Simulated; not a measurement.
# O_C-V_Si (Si site 1) axial (0) in a 96-atom cell of SiC (P6_3mc), part 2 of 2

Wanted: the geometry of O_C-V_Si (Si site 1) axial at charge 0 in SiC (P6_3mc), and the states that it brings. We take a cell of 96 host atoms with 1 site emptied and 1 O put on a site of the host.

Plane-wave PAW DFT, PBE; relaxation and single points of a defect supercell.

So far: Set-up; Relaxation, PBE.

### 3. Levels and charges at this geometry

Level of this step: plane-wave PAW DFT, PBE; single point of a neutral defect supercell on the structure relaxed with PBE.

This run also reports how far each state near the gap is spread, and the spin density at the nuclei.

q0_M2.point/input.yaml

```yaml
crystal:
  checkpoint: "../q0_M2.relax_smeared.run"
  host: checkpoint
basis:
  ecutwfc: 420
  xc_grid: 2
hamiltonian:
  xc: pbe
kpoints:
  mp_grid: { grid: [1, 1, 1] }
magnetization:
  spin_polarized: true
  initial_magnetization: 2
  spin_locking: { lock_magnetization: hard }
scf:
  occupations: { method: fermi_dirac, width: 0.01 }
  max_iter: 100
output:
  forces: true
  eigenvalues: true
  charged_corrections:
    epsilon: [7.02, 7.02, 7.32]
    static_epsilon: [10.34, 10.34, 11.03]
    defect_position: [0.5, 0.5, 0.593574]
  eigenstates: { localisation: true }
  populations: true
  efg: {}
  band_densities: [{ bands: [v1, v1] }, { bands: [c1, c1] }]
  write_density: true
  write_potential: true
  volumetric_format: npy
checkpoint:
  read: "../q0_M2.relax_smeared.run"
  write: "../q0_M2.point.run"
  compress: false
  write_wavefunctions: false
  write_every: 100000
```

On the command line:

```console
$ dft run input.yaml --threads 4 --pin off --max-ram 9420MiB --backend cpu --events-out ev --progress --plain --runs-dir out
```

Numbers of over 12 decimals in the logs are rounded to 6 here.

The program printed:

```text
[...]
Warning: the atoms were moved onto the symmetric positions of the space group found under crystal.symmetry.tolerance 1.0e-5 (fractional; [...]
Warning: checkpoint.read: the run can stay near the saved state's solution: 43 site(s) moved relative to the saved geometry (max |Δs| = 7.524e-6 fractional); [...]
crystal.checkpoint: the structure is that of <dir>, a `relax` run, at its step 6: its result, under pbe at a charge of 0 e; 95 atoms read, 0 with a starting moment; crystal.structure_sha256 for this input is
[...]
Crystal: 95 atoms, lattice volume = 1007.783 Å³
Basis set: ecut = 420 eV, 19671 PW (Γ), exchange–correlation on 144×144×144 points (8 copies of the dense FFT grid, shifted against one another)
Bands: 287, of which v1, the nominal top of the filled ones, is band 191 counted from 1 (190 counted from 0)
Symmetry: 6 space group operations
[...]
k-points: 1
[...]
Starting moments: Σ|m| = 2 μB on 95 of 95 sites; this step starts from the density that it was given
[...]
iter 1 solved again at ethr=1.20e-7 eV; its pass at ethr=3.10e-3 eV (dr2=4.59e-4 eV) is discarded
SCF iter   1: F=—  HF=-42258.761436 eV  |F-HF|=—  |Δ(HF+E_count)|=         —  Δρ=1.59e-6 (↑1.59e-6 ↓1.58e-6)  dr2=3.09e-8  dr2_m=1.71e-8  M=2.000 μB ∫|m|=2.183 μB  β_m=0.30  ethr=1.20e-7  ⟨swp⟩=6.5  Hψ=4837  notcnv=0
eigensolver tolerance schedule: the retry pair's looser diagonalisation over-reported the residual by 14844.05 of it (diagonalisation noise at 1.36 of the residual, at the tolerance the schedule requests for it); [...]
[...]
SCF iter   2: F=—  HF=-42258.762410 eV  |F-HF|=—  |Δ(HF+E_count)|=   9.74e-4  Δρ=1.07e-6 (↑1.07e-6 ↓1.07e-6)  dr2=1.02e-8  dr2_m=8.44e-9  M=2.000 μB ∫|m|=2.183 μB  β_m=0.47  ethr=8.10e-12  ⟨swp⟩=9.0  Hψ=4392  notcnv=0
[...]
SCF iter   4: F=-42258.762410 eV  HF=-42258.762410 eV  |F-HF|=1.46e-11  |Δ(HF+E_count)|=   3.85e-9  Δρ=1.34e-7 (↑1.34e-7 ↓1.31e-7)  dr2=9.25e-10  dr2_m=1.18e-11  M=2.000 μB ∫|m|=2.183 μB  ethr=1.10e-12  ⟨swp⟩=6.0  Hψ=2492  notcnv=0
SCF 1 converged in 4 iterations: F = -42258.762410 eV  dr2 = 9.25e-10
[...]
SCF converged after 4 iterations
Magnetization: 2.0000 μB (192.0000 up, 190.0000 down)
Absolute magnetization: 2.1869 μB (∫|ρ↑−ρ↓|, with the PAW one-centre terms)
[...]
Per-site moments (μB) at R_I (Å): [(0.00113136, 0.779625), (0.000685738, 0.754923), (0.000685738, 0.754923), [... 92 left out ...]
Free energy (F): -42258.762410 eV
[...]
Internal energy: -42258.762410 eV  (E = F + TS)
E sigma→0 (E₀):  -42258.762410 eV
Fermi energy:    10.051767 (↑ 10.349307, ↓ 9.895855) eV
[...]
--- Forces (eV/Å), atoms counted from 1 ---
  atom   1  Si     0.00000000    -0.00038028     0.00094708
  atom   2  Si     0.00024117     0.00014259     0.00064738
  [... 6 atoms left out ...]
  atom   9  Si     0.00000000     0.00042310     0.00063063
  [... 32 atoms left out ...]
  atom  42  C      0.00017512    -0.00001700     0.00086396
  [... 2 atoms left out ...]
  atom  45  C     -0.00095872    -0.00055351    -0.00051016
  [... 21 atoms left out ...]
  atom  67  C      0.00095872    -0.00055351    -0.00051016
  [... 10 atoms left out ...]
  atom  78  Si     0.00036641    -0.00021155     0.00063063
  atom  79  Si    -0.00036641    -0.00021155     0.00063063
  [... 7 atoms left out ...]
  atom  87  O     -0.00000000     0.00000000    -0.00063244
  atom  88  C      0.00010229    -0.00014316     0.00086396
  atom  89  C     -0.00010229    -0.00014316     0.00086396
  [... 1 atom left out ...]
  atom  91  C     -0.00000000     0.00110703    -0.00051016
  [... 4 atoms left out ...]
  max |Σ_I F_I| component: 1.16e-5 eV/Å
--- PAW observables at the nuclei: V_zz in 10²¹ V/m², potentials from the cell's mean, atoms counted from 1 ---
  [... 16 lines on atoms farther from the defect left out ...]
  atom   9  Si V_zz =    +8.513059   η = 0.0054   by run symmetry: allowed
            electrostatic potential = -1360.509384 V   contact ρ = 12807.787294 e/Å³   contact ρ_s (e/Å³): all electrons +0.002546, valence +0.002492
  [... 64 lines on atoms farther from the defect left out ...]
  atom  42  C  V_zz =    +0.574074   η = 0.4181   by run symmetry: allowed
[...]
atom  45  C  V_zz =    +1.987734   η = 0.1445   by run symmetry: allowed
[...]
atom  67  C  V_zz =    +1.987734   η = 0.1445   by run symmetry: allowed
[...]
atom  78  Si V_zz =    +8.513059   η = 0.0054   by run symmetry: allowed
[...]
atom  79  Si V_zz =    +8.513059   η = 0.0054   by run symmetry: allowed
[...]
atom  87  O  V_zz =   -11.226053   η = 0.0000   by run symmetry: allowed
[...]
atom  88  C  V_zz =    +0.574074   η = 0.4181   by run symmetry: allowed
[...]
atom  89  C  V_zz =    +0.574074   η = 0.4181   by run symmetry: allowed
[...]
atom  91  C  V_zz =    +1.987734   η = 0.1445   by run symmetry: allowed
[...]
--- Band table (eV) ---
[...]
--- Löwdin populations: 95 sites ---
  site symbol       q [e]    m [muB]
     0     Si      2.9378     0.0006
     1     Si      2.9286    -0.0111
  [... 6 atoms left out ...]
     8     Si      2.8043    -0.0005
  [... 32 atoms left out ...]
    41      C      4.9721     0.0028
  [... 2 atoms left out ...]
    44      C      4.8702     0.5348
  [... 21 atoms left out ...]
    66      C      4.8702     0.5348
  [... 10 atoms left out ...]
    77     Si      2.8043    -0.0005
    78     Si      2.8043    -0.0005
  [... 7 atoms left out ...]
    86      O      6.6722    -0.0005
    87      C      4.9721     0.0028
    88      C      4.9721     0.0028
  [... 1 atom left out ...]
    90      C      4.8702     0.5348
  [... 4 atoms left out ...]
  spilling = 0.009965 (of n_electrons = 382.000000)
--- Band densities, each state counted as filled ---
  window                                       electrons  max residual (eV)  cut levels
  bands: [v1, v1]                    1.000000 + 1.000000             8.2e-5           2
  bands: [c1, c1]                    1.000000 + 1.000000             8.2e-5           2
```

Wall time 31 s (4 threads of Arm Neoverse V2, shared host); peak memory 1.8 GiB; 1.9 min of CPU time.

From eigenstates.tsv, first k-point; energies on the run's zero. The participation number counts the atoms that a state is spread over, of 95; bands count from 0.

| spin | band | energy (eV) | occupation | participation | largest share on | share |
| --- | --- | --- | --- | --- | --- | --- |
| down | 184 | 8.447 | 1.00 | 44.3 | C71 | 0.04 |
| down | 185 | 8.447 | 1.00 | 44.3 | C23 | 0.04 |
| down | 186 | 8.959 | 1.00 | 52.9 | C45 | 0.05 |
| down | 187 | 9.052 | 1.00 | 61.7 | C62 | 0.03 |
| down | 188 | 9.052 | 1.00 | 61.7 | C86 | 0.03 |
| down | 189 | 9.320 | 1.00 | 14.8 | C45 | 0.14 |
| down | 190 | 10.478 | 0.00 | 5.7 | C45 | 0.33 |
| down | 191 | 10.478 | 0.00 | 5.7 | C67 | 0.38 |
| down | 192 | 11.080 | 0.00 | 43.6 | Si9 | 0.06 |
| down | 193 | 11.419 | 0.00 | 84.0 | Si53 | 0.02 |
| down | 194 | 11.419 | 0.00 | 84.0 | Si29 | 0.02 |
| up | 186 | 8.474 | 1.00 | 11.9 | C45 | 0.16 |
| up | 187 | 8.984 | 1.00 | 55.6 | C45 | 0.05 |
| up | 188 | 8.984 | 1.00 | 55.6 | C91 | 0.04 |
| up | 189 | 9.058 | 1.00 | 68.2 | C45 | 0.02 |
| up | 190 | 9.625 | 1.00 | 7.3 | C45 | 0.29 |
| up | 191 | 9.625 | 1.00 | 7.3 | C91 | 0.32 |
| up | 192 | 11.066 | 0.00 | 42.9 | Si9 | 0.06 |
| up | 193 | 11.416 | 0.00 | 83.8 | Si77 | 0.02 |
| up | 194 | 11.416 | 0.00 | 83.8 | Si75 | 0.02 |
| up | 195 | 11.581 | 0.00 | 80.0 | Si56 | 0.02 |
| up | 196 | 11.581 | 0.00 | 80.0 | Si33 | 0.02 |

Under PBE at the zone centre alone, the highest filled state is spin up, spread over 7 of 95 atoms, and the lowest empty one, 0.85 eV above it, is spin down, spread over 6 of 95 atoms.

Löwdin populations of the atoms near the centre, and their excess over far atoms of the same element, which can also hold differences between inequivalent host sites (the log counts sites from 0):

| atom | distance from the centre (Å) | electrons | excess |
| --- | --- | --- | --- |
| O87 | 1.22 | 6.672 | - |
| Si78 | 2.43 | 2.804 | -0.140 |
| Si79 | 2.43 | 2.804 | -0.140 |
| Si9 | 2.43 | 2.804 | -0.140 |
| C91 | 2.54 | 4.870 | -0.104 |
| C45 | 2.54 | 4.870 | -0.104 |
| C67 | 2.55 | 4.870 | -0.104 |
| C88 | 3.19 | 4.972 | -0.002 |

The largest moments in the atoms' spheres: C67 0.28, C91 0.28, C45 0.28, C69 0.03, C44 0.03, C68 0.03 μB.

Contact couplings A = (2/3) μ0 ge μB gN μN ρs / (2S h), for each element's most abundant magnetic isotope:

| atom | isotope | distance from the centre (Å) | contact spin density (e/Å³) | A (MHz) |
| --- | --- | --- | --- | --- |
| C45 | 13C | 2.54 | 0.510 | 42.4 |
| C67 | 13C | 2.55 | 0.510 | 42.4 |
| C91 | 13C | 2.54 | 0.510 | 42.4 |
| Si30 | 29Si | 3.91 | -0.156 | 10.3 |
| Si52 | 29Si | 3.91 | -0.156 | 10.3 |
| Si76 | 29Si | 3.91 | -0.156 | 10.3 |
| Si26 | 29Si | 6.26 | -0.148 | 9.8 |
| Si51 | 29Si | 6.26 | -0.148 | 9.8 |
| Si2 | 29Si | 3.22 | -0.104 | 6.8 |
| Si3 | 29Si | 3.22 | -0.104 | 6.8 |

Spin density in the ac plane at fractional y = 0.500, through the centre, with atoms of Si and C and O within 0.45 Å of it.

Ten even steps from '0' (-0.01 e/Å³) to '9' (0.41 e/Å³), each cell a mean:
```
000000000000000000000000000000
000000000000000000000000000000
000000000000000000000000000000
000000000000000000000000000000
000000000000000000000000000000
000000000000000000000000000000
000000000000000000000000000000
000000000000000000000000000000
000000000000000000000000000000
000000000000000000000000000000
000000000000000000000000000000
000000000022100000000000000000
000000012186200000000000000000
000000137698200000000000000000
000000124212100000000000000000
000000011000000000000000000000
000000000000000000000000000000
000000000000000000000000000000
000000000000000000000000000000
000000000000000000000000000000
000000000000000000000000000000
000000000000000000000000000000
000000000000000000000000000000
000000000000000000000000000000
```
Columns run along a (10.7 Å), rows up along c (10.1 Å). Atoms in or near the plane, at fractional coordinates: Si at (0.00, 0.50), Si at (0.33, 0.25), Si at (0.17, 0.75), Si at (0.00, 0.00), C at (0.00, 0.19), C at (0.00, 0.69), C at (0.32, 0.43), C at (0.17, 0.94), Si at (0.83, 0.25), Si at (0.67, 0.75), Si at (0.50, 0.00), C at (0.50, 0.19), O at (0.50, 0.71), C at (0.83, 0.44) and more.

Valence density in the ac plane at fractional y = 0.500, through the centre, with atoms of Si and C and O within 0.45 Å of it. It is the smooth field of the valence electrons, not physical close to the nuclei.

Ten steps, logarithmic in the rise over the least value, from '0' (0.0 e/Å³) to '9' (6.9 e/Å³), each cell a mean:
```
245666643112332245666643112332
334677653111233334677653111233
223566542101122223566542101122
122455431000112223455431000111
223344332101134443344332101122
544421232111357875421232111345
665432332111369986422332112356
765433332101368975323332112356
654322221100134542112221001346
543211111100001110001111111245
433211122221000000000112222334
123211234543100000001134555442
233211246665310000001235666543
333211246765310000001235676543
222111245665310000000134665432
111100134554311011000124554321
222110123443332222100123444332
543211123213445543211123213445
664311233224566664311233223566
765311123333467764311123333467
654210112222356654210112222356
543211111111245543211111111245
443322221111234433322221111234
134455432111232134455432111232
```
Columns run along a (10.7 Å), rows up along c (10.1 Å). Atoms in or near the plane, at fractional coordinates: Si at (0.00, 0.50), Si at (0.33, 0.25), Si at (0.17, 0.75), Si at (0.00, 0.00), C at (0.00, 0.19), C at (0.00, 0.69), C at (0.32, 0.43), C at (0.17, 0.94), Si at (0.83, 0.25), Si at (0.67, 0.75), Si at (0.50, 0.00), C at (0.50, 0.19), O at (0.50, 0.71), C at (0.83, 0.44) and more.

Electrostatic potential energy in the ac plane at fractional y = 0.500, through the centre, with atoms of Si and C and O within 0.45 Å of it. With pseudopotentials it is smooth inside the atoms' cores, unlike the true potential.

Values in eV, 13 rows by 16 columns, each cell a mean:
```
-30  -4 -42 -23  10  12   7 -21 -29  -4 -42 -23  10  12   7 -22
  8   8 -12  -3  11  12  11   9   8   8 -12  -3  11  12  12   9
 10   0 -30 -20   7  11  10   6   4   0 -32 -24   5  11  11  10
-28  -6 -42 -30   6  11   9 -22 -34  -7 -41 -30   5  11  10 -16
-24   6   2   5  11  13  12   4   0   9   3   5  11  13  11 -13
-17   4  11  11  12  13  14  15  15  14  12  11  12  12   9 -10
-47  -5  11  11  -1 -12  11  15  15  15  13  11   3 -20  -2 -35
 -7   8  13  12 -18 -41   5  15  15  15  14  12  -4 -42  -6  -2
 11  12  12  12   2 -10   4  13  14  13  13  11   3  -9   4  11
 -2  10  11   9 -20 -51 -18   1  -2  10  11   9 -20 -51 -18   1
-43   6  12  11  -2 -20  -3 -27 -42   6  12  11  -3 -21  -3 -27
 -4   9  13  13  11   9   9   0  -5   9  13  12  11   9   9   0
-41  -2   7   9  11  11   4 -32 -42  -3   6   9  11  11   5 -31
```
Columns run along a (10.7 Å; values clipped at the 3rd and 97th percentile), rows up along c (10.1 Å). Atoms in or near the plane, at fractional coordinates: Si at (0.00, 0.50), Si at (0.33, 0.25), Si at (0.17, 0.75), Si at (0.00, 0.00), C at (0.00, 0.19), C at (0.00, 0.69), C at (0.32, 0.43), C at (0.17, 0.94), Si at (0.83, 0.25), Si at (0.67, 0.75), Si at (0.50, 0.00), C at (0.50, 0.19), O at (0.50, 0.71), C at (0.83, 0.44) and more.

### 4. A twin run

A result that moves with a numerical setting isn't converged in it, so settings are changed against the first run's last step.

q0_M2.try0/input.yaml

```yaml
crystal:
  lattice:
    - [9.28237719, 5.35918297, 0.0]
    - [-9.28237719, 5.35918297, 0.0]
    - [0.0, 0.0, 10.12929976]
  atoms:
    - { symbol: Si, position: [-0.00134661, -0.00155941, 0.49834352] }
    - { symbol: Si, position: [0.16893812, 0.33348375, 0.49786152] }
[... 6 atom lines left out ...]
    - { symbol: Si, position: [0.33048618, 0.33027309, 0.75283246] }
[... 7 atom lines left out ...]
    - { symbol: C, position: [0.17052604, 0.33505658, 0.68625986] }
[... 24 atom lines left out ...]
    - { symbol: C, position: [0.33500983, 0.66402142, 0.68625921] }
[... 2 atom lines left out ...]
    - { symbol: C, position: [0.31897188, 0.49954063, 0.43108001] }
[... 19 atom lines left out ...]
    - { symbol: C, position: [0.66423484, 0.3347976, 0.68625885] }
[... 1 atom line left out ...]
    - { symbol: C, position: [0.49975278, 0.31874696, 0.43107494] }
[... 10 atom lines left out ...]
    - { symbol: Si, position: [0.4997576, 0.66881243, 0.75283621] }
    - { symbol: Si, position: [0.66902583, 0.4995444, 0.75283587] }
[... 7 atom lines left out ...]
    - { symbol: O, position: [0.49975928, 0.49954249, 0.71368075] }
    - { symbol: C, position: [0.66449817, 0.82876632, 0.68625861] }
    - { symbol: C, position: [0.82897891, 0.66428553, 0.68625832] }
[... 1 atom line left out ...]
    - { symbol: C, position: [0.68054273, 0.68033044, 0.43107427] }
[... 3 atom lines left out ...]
    - { symbol: C, position: [0.83301059, 0.83279824, 0.93727276] }
  host:
    repeats: [2, 2, 1]
    atoms:
      - { symbol: Si, position: [0.0, 0.0, 0.49984705] }
      - { symbol: Si, position: [0.33333333, 0.66666667, 0.49984705] }
      # ... 22 more atoms of the perfect host
basis:
  ecutwfc: "800 eV"
  xc_grid: 2
hamiltonian:
  xc: pbe
kpoints:
  mp_grid: { grid: [1, 1, 1] }
magnetization:
  spin_polarized: true
  initial_magnetization: 2
  spin_locking: { lock_magnetization: hard }
scf:
  occupations: { method: fermi_dirac, width: 0.01 }
  max_iter: 100
output:
  forces: true
  eigenvalues: true
  charged_corrections:
    epsilon: [7.02, 7.02, 7.32]
    static_epsilon: [10.34, 10.34, 11.03]
    defect_position: [0.5, 0.5, 0.593574]
```

The program printed:

```text
[...]
Crystal: 95 atoms, lattice volume = 1007.783 Å³
Basis set: ecut = 800 eV, 51857 PW (Γ), exchange–correlation on 200×200×192 points (8 copies of the dense FFT grid, shifted against one another)
Bands: 287, of which v1, the nominal top of the filled ones, is band 191 counted from 1 (190 counted from 0)
Symmetry: 6 space group operations
[...]
k-points: 1
[...]
Starting moments: Σ|m| = 2 μB on 95 of 95 sites
[...]
SCF iter   1: F=—  HF=-42351.457856 eV  |F-HF|=—  |Δ(HF+E_count)|=         —  Δρ=8.38e-2 (↑7.71e-2 ↓8.38e-2)  dr2=3.72e2  dr2_m=9.55e-1  M=2.000 μB ∫|m|=2.010 μB  β_m=0.30  ethr=3.10e-3  ⟨swp⟩=7.0  Hψ=2638  notcnv=0  defer=102
[...]
spin=Collinear: Kerker preconditioning applied to the charge; magnetization (m = ρ↑ − ρ↓) channel mixes plain (no charge-response kernel on spin).
SCF iter   2: F=—  HF=-42292.767715 eV  |F-HF|=—  |Δ(HF+E_count)|=    5.87e1  Δρ=4.73e-2 (↑4.69e-2 ↓4.73e-2)  dr2=1.16e2  dr2_m=4.69e-1  M=2.000 μB ∫|m|=2.058 μB  β_m=0.46  ethr=3.10e-3  ⟨swp⟩=3.5  Hψ=1080  notcnv=0  defer=178
[...]
SCF iter  13: F=-42258.933193 eV  HF=-42258.933193 eV  |F-HF|=7.49e-9  |Δ(HF+E_count)|=   1.06e-8  Δρ=6.94e-7 (↑5.87e-7 ↓6.94e-7)  dr2=1.46e-8  dr2_m=1.99e-10  M=2.000 μB ∫|m|=2.183 μB  ethr=2.25e-11  ⟨swp⟩=4.0  Hψ=1490  notcnv=0
SCF 1 converged in 13 iterations: F = -42258.933193 eV  dr2 = 1.46e-8
[...]
SCF converged after 13 iterations
Stability checked in part: among states of this total moment the steps that led to this state did not find it unstable. No probe was made; neither looks for a lower state of another moment (fixed_total_moment; see scf.lower_state_search)
Magnetization: 2.0000 μB (192.0000 up, 190.0000 down)
Absolute magnetization: 2.1869 μB (∫|ρ↑−ρ↓|, with the PAW one-centre terms)
[...]
Per-site moments (μB) at R_I (Å): [(0.00113149, 0.779625), (0.000683382, 0.754923), (0.000683382, 0.754923), [... 92 left out ...]
Free energy (F): -42258.933193 eV
[...]
Internal energy: -42258.933193 eV  (E = F + TS)
E sigma→0 (E₀):  -42258.933193 eV
Fermi energy:    10.051453 (↑ 10.348977, ↓ 9.895757) eV
[...]
--- Forces (eV/Å), atoms counted from 1 ---
  atom   1  Si     0.00000000    -0.00043099     0.00080602
  atom   2  Si     0.00019387     0.00007356     0.00050389
  [... 6 atoms left out ...]
  atom   9  Si     0.00000000     0.00040974     0.00073109
  [... 32 atoms left out ...]
  atom  42  C     -0.00030833    -0.00002163     0.00104920
  [... 2 atoms left out ...]
  atom  45  C     -0.00139393    -0.00080478    -0.00066596
  [... 21 atoms left out ...]
  atom  67  C      0.00139393    -0.00080478    -0.00066596
  [... 10 atoms left out ...]
  atom  78  Si     0.00035485    -0.00020487     0.00073109
  atom  79  Si    -0.00035485    -0.00020487     0.00073109
  [... 7 atoms left out ...]
  atom  87  O     -0.00000000     0.00000000    -0.00121597
  atom  88  C     -0.00013543     0.00027784     0.00104920
  atom  89  C      0.00013543     0.00027784     0.00104920
  [... 1 atom left out ...]
  atom  91  C     -0.00000000     0.00160957    -0.00066596
  [... 4 atoms left out ...]
  max |Σ_I F_I| component: 1.75e-5 eV/Å
--- Band table (eV) ---
[...]
```

Elapsed: 65 s, on 4 threads; peak memory 4.2 GiB.

The change under test: basis.ecutwfc = "800 eV" (was 420). Keys that steer the run, such as step limits, occupations and the start, can differ too, as the input shows.

The energy moves by -0.171 eV against the sound run on this structure.

From the caveats of place-levels on the PBE run of this state at the zone centre alone, each cut to its opening words:

- charge 0 (2 μB): its only k-point is the zone centre, where a defect's energies can be off by tenths of an eV or more
- charge 0 (2 μB): flagged: stability check not made

### 5. What came out

- charge: 0
- total moment: 2.00 μB, locked in the input
- energy gained in the first finished relaxation of this state as set up: 3.81 eV, from the randomly displaced start
- largest displacement from the ideal sites: 0.27 Å
- atoms nearest to the centre: O 1.22, Si 2.43, Si 2.43, Si 2.43, C 2.54, C 2.54, C 2.55 Å
- highest filled state at the first k-point: spin up, spread over 7 of 95 atoms
- lowest empty state at the first k-point: 0.85 eV above it, spin down, spread over 6 of 95 atoms
- largest contact hyperfine coupling: 42 MHz (13C, C45)

**Reading.** At charge 0 the cell relaxes by 3.81 eV from its start (a figure that depends in part on that start) in its first finished relaxation; after the last one (PBE) atoms stand up to 0.27 Å from the ideal sites; at the first k-point the highest filled state is spread over 7 of 95 atoms and the lowest empty one lies 0.85 eV above it. place-levels (PBE) holds charge 0 at 2 μB. The energy fell by 3.809 eV from the randomly displaced start; against the sites as typed, O87 ends farthest off, by 0.27 Å, once the mean shift is taken out. Limits: sampling at the zone centre alone can move energies of charged and open-shell states by tenths of an eV or more in cells of this size; PBE makes the gap too small and tends to spread out bound carriers.

[Logs are printed without paths, hosts, clocks, repeated set-up lines and the standing remarks that a program may print on its own settings, such as how far it seeks lower states.]

[Hosts, paths, dates, database ids (printed as entryN), source tags and the programs' standing remarks are cut or masked in the printed files.]

[A defect's name tells the site on which it was built; relaxed atoms can leave that site.]

[For some hosts the program warned that the k-mesh of the response run may be too coarse for force constants and the static dielectric constant; such warnings are not shown here.]
